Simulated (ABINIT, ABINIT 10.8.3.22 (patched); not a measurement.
**A GW run on GaP (F-43m) in ABINIT, with inputs changed**

What do changed inputs do to GW on GaP (F-43m)?

Method: LDA and many-body steps on it, plane waves, in ABINIT 10.8.3.22 (patched build).

Report form: the programs' logs are mostly left out.

**1. The starting structure**

The structure is cubic, space group F-43m (No. 216). The conventional cell has a = 5.450 Å, b = 5.450 Å, c = 5.450 Å, α = 90.00°, β = 90.00°, γ = 90.00°. Nearest to Ga lie 4 P at 2.36 Å. Nearest to P lie 4 Ga at 2.36 Å. Farther neighbours are not listed.

The cell and positions come from the Crystallography Open Database and are kept as given unless a step says otherwise.

**2. Screening, 4×4×4 mesh, 51 bands, screening to 122.5 eV**

This step: ABINIT 10.8.3.22 (patched build); RPA screening on LDA, plane waves, norm-conserving pseudopotentials.

The RPA dielectric matrix is built and inverted for each q.

Contents of run.abi:

```
acell 3*1.0 Angstrom
rprim 
  0.000000000000 2.725250000000 2.725250000000
  2.725250000000 0.000000000000 2.725250000000
  2.725250000000 2.725250000000 0.000000000000
ntypat 2
znucl 31 15
natom 2
typat 1 2
xred 
  0.000000000000 0.000000000000 0.000000000000
  0.250000000000 0.250000000000 0.250000000000
pp_dirpath "pseudos"
pseudos "Ga.upf, P.upf"
ecut 36
ngkpt 4 4 4
nshiftk 1
shiftk 0 0 0
kptopt 1
chksymbreak 0
istwfk *1
occopt 1
irdwfk 1
optdriver 3
nband 51
ecuteps 4.5
inclvkb 2
awtr 1
symchi 1
indata_prefix "in"
outdata_prefix "out"
tmpdata_prefix "tmp"
```

Launch:

```
> abinit run.abi > log
```

Wall time 25 s (1 MPI rank of Arm Neoverse V1, shared host); peak memory 0.21 GiB.

This step gave:

- ε∞ with local fields, on this mesh, along the program's q direction: 20.90
- the same without local fields: 22.65
- plasma frequency: 24.76 eV
- plane waves in the screening matrix: 137

Local fields lower ε∞ by 8 %. On a Γ-centred mesh this coarse the value itself is usually too large, while a short band sum pulls it down.

**3. Base**

The self-energy is evaluated for the states that the input lists, and the levels follow from it, in one-shot runs by the linearised quasiparticle equation.

This step: G0W0 on LDA, plane waves, norm-conserving pseudopotentials.

Edit run.abi of step 2 so:

```diff
@@ -23,8 +23,17 @@
 irdwfk 1
-optdriver 3
+optdriver 4
 nband 51
+gwcalctyp 0
+ecutsigx 36
+symsigma 1
+nkptgw 2
+kptgw 
+  0.0000000000 0.0000000000 0.0000000000
+  0.5000000000 0.0000000000 0.0000000000
+bdgw 
+  7 13
+  8 12
 ecuteps 4.5
-inclvkb 2
-awtr 1
-symchi 1
+irdscr 1
+ppmodel 1
 indata_prefix "in"
```

Launch:

```
> abinit run.abi > log
```

It took 9.6 s on 1 MPI rank; peak memory 0.21 GiB.

This step gave:

```
G0W0 gap on the points computed              : 2.235 eV
starting gap on the mesh                     : 1.498 eV
k of the valence top                         : 0, 0, 0
k of the conduction bottom                   : 0.5, 0, 0
Z at the valence top                         : 0.781
Z at the conduction bottom                   : 0.794
least direct G0W0 gap on the computed points : 2.334 eV
```

The gap on the mesh goes from 1.50 eV to 2.24 eV, a correction of +0.74 eV.

**4. Coulomb singularity**

Edit run.abi of step 3 so:

```diff
@@ -38,2 +38,3 @@
 ppmodel 1
+gw_icutcoul 3
 indata_prefix "in"
```

Launch:

```
> abinit run.abi > log
```

Run time: 9.5 s. Hardware: 1 MPI rank; peak memory 0.21 GiB.

This step gave:

```
G0W0 gap on the points computed              : 2.227 eV
starting gap on the mesh                     : 1.498 eV
k of the valence top                         : 0, 0, 0
k of the conduction bottom                   : 0.5, 0, 0
Z at the valence top                         : 0.788
Z at the conduction bottom                   : 0.801
least direct G0W0 gap on the computed points : 2.325 eV
```

Against G0W0 in ABINIT (4×4×4 mesh, 51 bands, screening to 122.5 eV, Godby-Needs plasmon pole), the gap moves by −0.008 eV.

**5. The runs together**

Times are wall times on 1 MPI rank of Arm Neoverse V1, shared host, good to a factor of about two. A run's time includes the screening step that it read.

```tsv
run	mesh	bands	screening cutoff (eV)	DFT gap (eV)	gap on the mesh (eV)	direct (eV)	ε∞ used	time
base	4×4×4	51	122.5	1.498	2.235	2.334	20.90	34 s
Coulomb singularity	4×4×4	51	122.5	1.498	2.227	2.325	20.90	34 s
```

**6. Results**

```json
{
  "base": "2.235 eV",
  "Coulomb singularity": "2.227 eV",
  "known limits": "not at the basis limit; exchange with frozen shells missing; no spin-orbit coupling; coarse k mesh"
}
```

What this shows: Coulomb singularity: −0.008 eV against base (keys changed: gw_icutcoul). Bands and cutoff are finite, so the gap is not at the basis limit. The miss can reach some tenths of an eV and take either sign; the mesh is an error of its own. In the G0W0 runs levels were corrected at 2 k points alone, so a gap called «on the mesh» is the least over those, and an edge elsewhere would be missed. The 4×4×4 mesh is coarse for this cell, which bears on the long-range parts of exchange and screening. The norm-conserving file of at least one element keeps a d shell over frozen s and p shells of the same row. Exchange with those shells is missing from the self-energy, an error of 0.3 to 0.9 eV in cases checked, whose sign depends on which edge lies on those atoms. The many-body steps are scalar-relativistic: spin-orbit coupling is not in them.

[Paths, hosts, dates, memory and timing lines, banners, echoed tables and standing remarks are left out of the program output.]

[Logs are printed without paths, hosts, clocks, repeated set-up lines and the standing remarks that a program may print on its own settings, such as how far it seeks lower states.]

[Runs of the session that timed out or met a known fault of the program may be left out.]

[Hosts, paths, dates, database ids (printed as entryN), source tags and the programs' standing remarks are cut or masked in the printed files.]

[G0W0 gaps are taken among the corrected bands and points alone; a level outside them can change the order at an edge.]

[Where the unnamed code stands beside ABINIT at settings called matched, ABINIT's density can come from a denser mesh and the files from another edition; pairs whose starting gaps differed by over 0.03 eV were left out, so agreement reads better than it is.]
